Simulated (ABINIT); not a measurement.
# A GW chain in ABINIT: CaS (Oldhamite), part 2 of 3

How does a plane-wave GW calculation on CaS (Oldhamite) run from the first input to the gap?

ABINIT 10.8.3; PBE and many-body steps on it, plane waves. Known limits of the many-body steps: not at the basis limit; coarse k mesh.

So far. Step 2 (Ground state): The gap is indirect, with the least direct gap 0.81 eV higher.

The database entry behind the starting cell differs from later determinations by our own check (0.1 to 0.3 % short, probably kX units), so it need not match the best structure at ambient conditions.

## Step 3: Bands along the symmetry lines

Level of this step: DFT, PBE, plane waves, norm-conserving pseudopotentials (ABINIT).

The cheap functional maps the bands first; the places of the edges decide which points the dearer methods must see.

Contents of run.abi:

```
acell 3*1.0 Angstrom
rprim 
  -0.000000000000 2.843000000000 2.843000000000
  2.843000000000 0.000000000000 2.843000000000
  2.843000000000 2.843000000000 0.000000000000
ntypat 2
znucl 20 16
natom 2
typat 1 2
xred 
  0.000000000000 0.000000000000 0.000000000000
  0.500000000000 0.500000000000 0.500000000000
pp_dirpath "pseudos"
pseudos "Ca.upf, S.upf"
ecut 28
iscf -2
irdden 1
kptopt 0
nkpt 50
kpt 
  0.00000000 0.00000000 0.00000000
  0.06250000 0.00000000 0.06250000
  0.12500000 0.00000000 0.12500000
  0.18750000 0.00000000 0.18750000
  0.25000000 0.00000000 0.25000000
  0.31250000 0.00000000 0.31250000
  0.37500000 0.00000000 0.37500000
  0.43750000 0.00000000 0.43750000
  0.50000000 0.00000000 0.50000000
  0.51562500 0.03125000 0.51562500
  0.53125000 0.06250000 0.53125000
  0.54687500 0.09375000 0.54687500
  0.56250000 0.12500000 0.56250000
  0.57812500 0.15625000 0.57812500
  0.59375000 0.18750000 0.59375000
  0.60937500 0.21875000 0.60937500
  0.62500000 0.25000000 0.62500000
  0.37500000 0.37500000 0.75000000
  0.32812500 0.32812500 0.65625000
  0.28125000 0.28125000 0.56250000
  0.23437500 0.23437500 0.46875000
  0.18750000 0.18750000 0.37500000
  0.14062500 0.14062500 0.28125000
  0.09375000 0.09375000 0.18750000
  0.04687500 0.04687500 0.09375000
  0.00000000 0.00000000 0.00000000
  0.06250000 0.06250000 0.06250000
  0.12500000 0.12500000 0.12500000
  0.18750000 0.18750000 0.18750000
  0.25000000 0.25000000 0.25000000
  0.31250000 0.31250000 0.31250000
  0.37500000 0.37500000 0.37500000
  0.43750000 0.43750000 0.43750000
  0.50000000 0.50000000 0.50000000
  0.50000000 0.46875000 0.53125000
  0.50000000 0.43750000 0.56250000
  0.50000000 0.40625000 0.59375000
  0.50000000 0.37500000 0.62500000
  0.50000000 0.34375000 0.65625000
  0.50000000 0.31250000 0.68750000
  0.50000000 0.28125000 0.71875000
  0.50000000 0.25000000 0.75000000
  0.50000000 0.21875000 0.71875000
  0.50000000 0.18750000 0.68750000
  0.50000000 0.15625000 0.65625000
  0.50000000 0.12500000 0.62500000
  0.50000000 0.09375000 0.59375000
  0.50000000 0.06250000 0.56250000
  0.50000000 0.03125000 0.53125000
  0.50000000 0.00000000 0.50000000
istwfk *1
nband 15
nbdbuf 2
tolwfr 1e-08
nstep 40
prtwf 0
prtvol 0
indata_prefix "in"
outdata_prefix "out"
tmpdata_prefix "tmp"
```

Launch:

```sh
OMP_NUM_THREADS=1 mpirun -n 4 abinit run.abi > log
```

Numbers of over 12 decimals in the logs are rounded to 6 here.

What it wrote:

```text
.Version 10.8.3 of ABINIT. v10.8.2 released Aug 2026.

 Symmetries : space group Fm -3 m (#225); Bravais cF (face-center cubic)
[... echo of the input left out ...]
== DATASET  1 ==================================================================
-   mpi_nproc: 4, omp_nthreads: 1 (-1 if OMP is not activated)

--- !DatasetInfo
iteration_state: {dtset: 1, }
dimensions: {natom: 2, nkpt: 50, mband: 15, nsppol: 1, nspinor: 1, nspden: 1, mpw: 2214, }
cutoff_energies: {ecut:  28.0, pawecutdg:  -1.0, }
electrons: {nelect:   1.60000000E+01, charge:   0.00000000E+00, occopt:   1.00000000E+00, tsmear:   1.00000000E-02, }

 Real(R)+Recip(G) space primitive vectors, cartesian coordinates (Bohr,Bohr^-1):
 R(1)=  0.0000000  5.3724914  5.3724914  G(1)= -0.0930667  0.0930667  0.0930667
 R(2)=  5.3724914  0.0000000  5.3724914  G(2)=  0.0930667 -0.0930667  0.0930667
 R(3)=  5.3724914  5.3724914  0.0000000  G(3)=  0.0930667  0.0930667 -0.0930667
 Unit cell volume ucvol=  3.1013957E+02 bohr^3
 Angles (23,13,12)=  6.00000000E+01  6.00000000E+01  6.00000000E+01 degrees

 getcut: wavevector=  0.0000  0.0000  0.0000  ngfft=  40  40  40
         ecut(hartree)=     28.000   => boxcut(ratio)=   2.21017

 getcut : COMMENT -
  Note that boxcut > 2.2 ; recall that boxcut=Gcut(box)/Gcut(sphere) = 2
  is sufficient for exact treatment of convolution.
  Such a large boxcut is a waste : you could raise ecut
  e.g. ecut=   34.193873 Hartrees makes boxcut=2

--- Pseudopotential description ------------------------------------------------
- Ca Generated using ONCVPSP code by D. R. Hamann
- 20.00000  10.00000  171031                  znucl, zion, pspdat
12 -101130 2 -1 1766                          pspcod,pspxc,lmax,lloc,mmax
     nproj     2     2     2
  pspatm : epsatm=   12.33471919
         --- l  ekb(1:nproj) -->
             0   10.063789    0.972391
             1    3.049878    0.471799
             2   -3.406671   -1.078890
 pspatm: atomic psp has been read  and splines computed

- S Generated using ONCVPSP code by D. R. Hamann
- 16.00000   6.00000  171031                  znucl, zion, pspdat
12 -101130 2 -1 1146                          pspcod,pspxc,lmax,lloc,mmax
     nproj     2     2     2
  pspatm : epsatm=    9.01821529
         --- l  ekb(1:nproj) -->
[...]
pspatm: atomic psp has been read  and splines computed

--------------------------------------------------------------------------------

================================================================================
 prteigrs : about to open file out_EIG
 Non-SCF case, kpt    1 (  0.00000  0.00000  0.00000), residuals and eigenvalues=
  9.86E-09  3.25E-09  4.16E-09  6.73E-09  6.15E-09  2.03E-09  4.04E-09  6.04E-09
  5.96E-09  4.17E-09  2.36E-09  3.51E-09  7.57E-09  7.23E-09  3.77E-07
 -1.2862E+00 -5.8697E-01 -5.8697E-01 -5.8697E-01 -2.6163E-01  1.5493E-01
[...]
4.13E-09  8.59E-09  3.37E-09  7.46E-09  5.05E-09  3.39E-09  2.57E-09  8.83E-09
  4.87E-09  6.70E-09  5.65E-09  5.42E-09  8.53E-09  6.03E-09  8.40E-05
[...]
Non-SCF case, kpt   49 (  0.50000  0.03125  0.53125), residuals and eigenvalues=
[...]
Non-SCF case, kpt   50 (  0.50000  0.00000  0.50000), residuals and eigenvalues=
[...]
-1.2856E+00 -5.9153E-01 -5.8878E-01 -5.8878E-01 -2.3857E-01  7.0975E-02
  1.2520E-01  1.2520E-01  2.4141E-01  3.6073E-01  3.7711E-01  4.0432E-01
[...]
--- !ResultsGS
iteration_state: {dtset: 1, }
comment   : Summary of ground state results
lattice_vectors:
- [ -0.0000000,   5.3724914,   5.3724914, ]
- [  5.3724914,   0.0000000,   5.3724914, ]
- [  5.3724914,   5.3724914,   0.0000000, ]
lattice_lengths: [   7.59785,    7.59785,    7.59785, ]
lattice_angles: [ 60.000,  60.000,  60.000, ] # degrees, (23, 13, 12)
lattice_volume:   3.1013957E+02
convergence: {deltae:  0.000E+00, res2:  0.000E+00, residm:  9.979E-09, diffor:  0.000E+00, }
etotal    :  -4.99080441E+01
entropy   :   0.00000000E+00
fermie    :   1.54929128E-01
cartesian_stress_tensor: null
pressure_GPa: null
xred      :
- [  0.0000E+00,   0.0000E+00,   0.0000E+00, Ca]
- [  5.0000E-01,   5.0000E-01,   5.0000E-01,  S]
cartesian_forces: null
force_length_stats: {min: null, max: null, mean: null, }

 Integrated electronic density in atomic spheres:
 ------------------------------------------------
 Atom  Sphere_radius  Integrated_density
[...]
================================================================================

 ----iterations are completed or convergence reached----

 Mean square residual over all n,k,spin=   58.380E-10; max=  99.785E-10
 reduced coordinates (array xred) for    2 atoms
       0.000000000000      0.000000000000      0.000000000000
       0.500000000000      0.500000000000      0.500000000000

 cartesian coordinates (angstrom) at end:
    1      0.000000     0.000000     0.000000
    2      2.843000     2.843000     2.843000
 length scales=  1.889726125908  1.889726125908  1.889726125908 bohr
              =  1.000000000000  1.000000000000  1.000000000000 angstroms
 prteigrs : about to open file out_EIG
 Eigenvalues (hartree) for nkpt=  50  k points:
 kpt#   1, nband= 15, wtk=  1.00000, kpt=  0.0000  0.0000  0.0000 (reduced coord)
[...]
kpt#   2, nband= 15, wtk=  1.00000, kpt=  0.0625  0.0000  0.0625 (reduced coord)
[...]
kpt#   3, nband= 15, wtk=  1.00000, kpt=  0.1250  0.0000  0.1250 (reduced coord)
[...]
kpt#  49, nband= 15, wtk=  1.00000, kpt=  0.5000  0.0313  0.5313 (reduced coord)
  -1.28565   -0.59151   -0.58881   -0.58880   -0.23841    0.07125    0.12400    0.12405
   0.24354    0.36189    0.37908    0.40362    0.40407    0.40459    0.53544
 kpt#  50, nband= 15, wtk=  1.00000, kpt=  0.5000  0.0000  0.5000 (reduced coord)
  -1.28564   -0.59153   -0.58878   -0.58878   -0.23857    0.07097    0.12520    0.12520
   0.24141    0.36073    0.37711    0.40432    0.40458    0.40458    0.53677

== END DATASET(S) ==============================================================
================================================================================

 -outvars: echo values of variables after computation  --------
            nband          15
             nkpt          50
          spgroup         225
 [... the other variables as echoed above ...]

 Calculation completed.
```

Wall time 18 s (4 MPI ranks of Intel Xeon Platinum 8259CL at 2.50GHz (Skylake/Cascade Lake), shared host); peak memory 0.3 GiB; 72 s of CPU time.

This step gave:

```yaml
gap: 2.353 eV
k_of_the_valence_top: 0, 0, 0
k_of_the_conduction_bottom: 0.5, 0, 0.5
least_direct_gap: 3.162 eV
```

The gap is 2.353 eV, as in the run before at this level.

Electronic bands along the path, in eV, zero at the top of the highest filled band; v1 is the highest filled band, c1 the lowest empty one:

| point | v4 | v3 | v2 | v1 | c1 | c2 | c3 | c4 |
| --- | --- | --- | --- | --- | --- | --- | --- | --- |
| Γ | -11.34 | 0.00 | 0.00 | 0.00 | 4.16 | 4.16 | 4.16 | 4.18 |
| halfway | -10.92 | -1.97 | -0.53 | -0.53 | 3.10 | 5.15 | 5.21 | 5.90 |
| X | -10.71 | -2.28 | -0.81 | -0.81 | 2.35 | 5.60 | 6.05 | 6.79 |
| halfway | -10.68 | -2.22 | -1.19 | -0.88 | 2.76 | 5.87 | 6.41 | 6.67 |
| U | -10.61 | -2.04 | -1.87 | -1.02 | 3.68 | 6.31 | 6.43 | 6.44 |
| jump to K | -10.61 | -2.04 | -1.87 | -1.02 | 3.68 | 6.31 | 6.43 | 6.44 |
| halfway | -10.83 | -2.10 | -0.90 | -0.89 | 4.63 | 4.96 | 5.25 | 5.84 |
| Γ | -11.34 | 0.00 | 0.00 | 0.00 | 4.16 | 4.16 | 4.16 | 4.18 |
| halfway | -10.95 | -1.83 | -0.67 | -0.67 | 4.29 | 4.97 | 4.97 | 6.18 |
| L | -10.52 | -3.10 | -1.16 | -1.16 | 5.23 | 6.07 | 6.20 | 6.20 |
| halfway | -10.56 | -2.64 | -1.50 | -1.17 | 4.99 | 5.31 | 6.45 | 6.77 |
| W | -10.59 | -1.79 | -1.79 | -1.55 | 4.83 | 4.83 | 6.01 | 6.43 |
| halfway | -10.65 | -2.16 | -1.21 | -1.20 | 3.16 | 5.83 | 6.32 | 6.60 |
| X | -10.71 | -2.28 | -0.81 | -0.81 | 2.35 | 5.60 | 6.05 | 6.79 |

The electronic bands as a text plot (rows in eV, shown from -8.0 to 4.8 only):

```
    4.5 |++++              +    ++++++++++++++++           +
    4.0 |++++                      +++++++++                +
    3.4 |    +           ++
    2.9 |     ++++     ++                                    ++
    2.4 |         +++++                                        ++
    1.8 |
    1.3 |
    0.8 |
    0.2 |*                            **
   -0.3 | ******                 *****  ****
   -0.8 |  **   ***********   *******    ** ****              ***
   -1.4 |    *         **  ***** **        *    **************
   -1.9 |     **         ***    *           *           *****
   -2.4 |       *********  *****             **       ***    ****
   -3.0 |                                      *******
   -3.5 |
   -4.0 |
   -4.5 |
   -5.1 |
   -5.6 |
   -6.1 |
   -6.7 |
   -7.2 |
   -7.7 |
         Γ           X  U|K            Γ         L        W     X
```

## Step 4: Empty states on the mesh, 4×4×4 mesh, 184 bands

The sums over transitions need many empty states on a uniform mesh; this step solves for them.

Contents of run.abi:

```
acell 3*1.0 Angstrom
rprim 
  -0.000000000000 2.843000000000 2.843000000000
  2.843000000000 0.000000000000 2.843000000000
  2.843000000000 2.843000000000 0.000000000000
ntypat 2
znucl 20 16
natom 2
typat 1 2
xred 
  0.000000000000 0.000000000000 0.000000000000
  0.500000000000 0.500000000000 0.500000000000
pp_dirpath "pseudos"
pseudos "Ca.upf, S.upf"
ecut 28
ngkpt 4 4 4
nshiftk 1
shiftk 0 0 0
kptopt 1
chksymbreak 0
irdden 1
istwfk *1
nband 184
prtvol 0
optdriver 6
gwr_task "HDIAGO"
paral_kgb 0
occopt 1
indata_prefix "in"
outdata_prefix "out"
tmpdata_prefix "tmp"
```

What it wrote:

```text
[banner, memory and clock lines left out]
.Version 10.8.3 of ABINIT. v10.8.2 released Aug 2026.

 Symmetries : space group Fm -3 m (#225); Bravais cF (face-center cubic)
[... echo of the input left out ...]
== DATASET  1 ==================================================================
-   mpi_nproc: 4, omp_nthreads: 1 (-1 if OMP is not activated)

--- !DatasetInfo
iteration_state: {dtset: 1, }
dimensions: {natom: 2, nkpt: 8, mband: 184, nsppol: 1, nspinor: 1, nspden: 1, mpw: 2209, }
cutoff_energies: {ecut:  28.0, pawecutdg:  -1.0, }
electrons: {nelect:   1.60000000E+01, charge:   0.00000000E+00, occopt:   1.00000000E+00, tsmear:   1.00000000E-02, }

.Using double precision arithmetic; gwpc =  8

- Reading GS density from: in_DEN

--- Pseudopotential description ------------------------------------------------
- Ca Generated using ONCVPSP code by D. R. Hamann
- 20.00000  10.00000  171031                  znucl, zion, pspdat
12 -101130 2 -1 1766                          pspcod,pspxc,lmax,lloc,mmax
     nproj     2     2     2
  pspatm : epsatm=   12.33471919
         --- l  ekb(1:nproj) -->
             0   10.063789    0.972391
             1    3.049878    0.471799
             2   -3.406671   -1.078890
 pspatm: atomic psp has been read  and splines computed

- S Generated using ONCVPSP code by D. R. Hamann
- 16.00000   6.00000  171031                  znucl, zion, pspdat
12 -101130 2 -1 1146                          pspcod,pspxc,lmax,lloc,mmax
     nproj     2     2     2
  pspatm : epsatm=    9.01821529
         --- l  ekb(1:nproj) -->
             0    6.763951    0.574108
             1    3.227080    0.887329
             2   -3.547662   -0.986524
 pspatm: atomic psp has been read  and splines computed

   3.41646952E+02                                ecore*ucvol(ha*bohr**3)

 Total charge density [el/Bohr^3]
)     Maximum=    7.5583E-01  at reduced coord.    0.0750    0.9000    0.9750
)     Minimum=    1.0309E-03  at reduced coord.    0.5000    0.5000    0.5000
   Integrated=    1.6000E+01

 === KS gaps after direct diagonalization ===
 Indirect band gap semiconductor
 Fundamental gap:     2.353 (eV)
   VBM:     4.216 (eV) at k: [ 0.0000E+00,  0.0000E+00,  0.0000E+00]
   CBM:     6.569 (eV) at k: [ 5.0000E-01,  5.0000E-01,  0.0000E+00]
 Direct gap:         3.162 (eV) at k: [ 5.0000E-01,  5.0000E-01,  0.0000E+00]

== END DATASET(S) ==============================================================

 -outvars: echo values of variables after computation  --------
           etotal      0.0000000000E+00
            nband         184
             nkpt           8
          spgroup         225
 [... the other variables as echoed above ...]

 Calculation completed.
```

It took 23 s on 4 MPI ranks; peak memory 1.3 GiB.

This step gave:

```yaml
gap: 2.353 eV
k_of_the_valence_top: 0, 0, 0
k_of_the_conduction_bottom: 0.5, 0.5, 0
least_direct_gap: 3.162 eV
k_points_computed: 8
lowest_point_of_the_top_converged_band_above_the_valence_top: 125.8080 eV
```

On this mesh the gap is 2.353 eV.

## Step 5: Screening, 4×4×4 mesh, 176 bands, screening to 195.9 eV

The RPA dielectric matrix is built and inverted for each q.

This step: RPA screening on PBE, plane waves, norm-conserving pseudopotentials.

run.abi: that of step 4 with these lines changed.

```diff
@@ -20,10 +20,11 @@
 chksymbreak 0
-irdden 1
 istwfk *1
-nband 184
-prtvol 0
-optdriver 6
-gwr_task "HDIAGO"
-paral_kgb 0
 occopt 1
+irdwfk 1
+optdriver 3
+nband 176
+ecuteps 7.2
+inclvkb 2
+awtr 1
+symchi 1
 indata_prefix "in"
```

What it wrote:

```text
.Version 10.8.3 of ABINIT. v10.8.2 released Aug 2026.

 Symmetries : space group Fm -3 m (#225); Bravais cF (face-center cubic)
[... echo of the input left out ...]
== DATASET  1 ==================================================================
-   mpi_nproc: 4, omp_nthreads: 1 (-1 if OMP is not activated)

--- !DatasetInfo
iteration_state: {dtset: 1, }
dimensions: {natom: 2, nkpt: 8, mband: 176, nsppol: 1, nspinor: 1, nspden: 1, mpw: 2209, }
cutoff_energies: {ecut:  28.0, pawecutdg:  -1.0, }
electrons: {nelect:   1.60000000E+01, charge:   0.00000000E+00, occopt:   1.00000000E+00, tsmear:   1.00000000E-02, }

 SCREENING: Calculation of the susceptibility and dielectric matrices

 Based on a program developped by R.W. Godby, V. Olevano, G. Onida, and L. Reining.
 Incorporated in ABINIT by V. Olevano, G.-M. Rignanese, and M. Torrent.
.Using double precision arithmetic ; gwpc =  8

[... cell and pseudopotentials left out ...]
--------------------------------------------------------------------------------

 ==== K-mesh for the wavefunctions ====
 Number of points in the irreducible wedge :     8
[... list of points left out ...]
 Together with 48 symmetry operations and time-reversal symmetry
 yields    64 points in the full Brillouin Zone.

 ==== Q-mesh for the screening function ====
 Number of points in the irreducible wedge :     8
[... list of points left out ...]
 Together with 48 symmetry operations and time-reversal symmetry
 yields    64 points in the full Brillouin Zone.

 setmesh: FFT mesh size selected  =    27x   27x   27
          total number of points  =        19683

 vcoul_init : cutoff-mode = AUXILIARY_FUNCTION
 q-points for optical limit:   1
     1)      0.000010    0.000020    0.000030

- screening: taking advantage of time-reversal symmetry
- Maximum band index for partially occupied states nbvw = 8
- Remaining bands to be divided among processors   nbcw = 168
- Number of bands treated by each node ~42

 Number of electrons calculated from density =   16.0000; Expected =   16.0000
 average of density, n =  0.051590
 r_s =    1.6664
 omega_plasma =   21.9097 [eV]

 calculating chi0 at frequencies [eV] :
  1    0.000000E+00    0.000000E+00
  2    0.000000E+00    2.190973E+01

--------------------------------------------------------------------------------
  q-point number  1        q = ( 0.000000, 0.000000, 0.000000) [r.l.u.]
--------------------------------------------------------------------------------
[... chi0 elements left out ...]
 For q-point:  0.000010 0.000020 0.000030
  dielectric constant =   5.0406
  dielectric constant without local fields =   5.9048

  Average fulfillment of the sum rule on Im[epsilon] for q-point    1 :     81.50  [%]
[... wings left out ...]
  q-point number  2        q = ( 0.250000, 0.000000, 0.000000) [r.l.u.]
--------------------------------------------------------------------------------
[... chi0 elements left out ...]
  Average fulfillment of the sum rule on Im[epsilon] for q-point    2 :     84.54  [%]

 [... 6 further q-points ...]
```

It took 41 s on 4 MPI ranks; peak memory 0.9 GiB.

This step gave:

```
ε∞ with local fields, on this mesh, along the program's q direction : 5.041
the same without local fields                                       : 5.905
plasma frequency                                                    : 21.91 eV
plane waves in the screening matrix                                 : 283
```

Local fields lower ε∞ by 15 %. On a Γ-centred mesh this coarse the value itself is usually too large, while a short band sum pulls it down.

(Part 2 of 3 ends here.)

[Paths, hosts, dates, memory and timing lines, banners, echoed tables and standing remarks are left out of the program output.]

[Logs are printed without paths, hosts, clocks, repeated set-up lines and the standing remarks that a program may print on its own settings, such as how far it seeks lower states.]

[Runs of the session that timed out or met a known fault of the program may be left out.]

[Hosts, paths, dates, database ids (printed as entryN), source tags and the programs' standing remarks are cut or masked in the printed files.]

[G0W0 gaps are taken among the corrected bands and points alone; a level outside them can change the order at an edge.]

[Where the unnamed code stands beside ABINIT at settings called matched, ABINIT's density can come from a denser mesh and the files from another edition; pairs whose starting gaps differed by over 0.03 eV were left out, so agreement reads better than it is.]
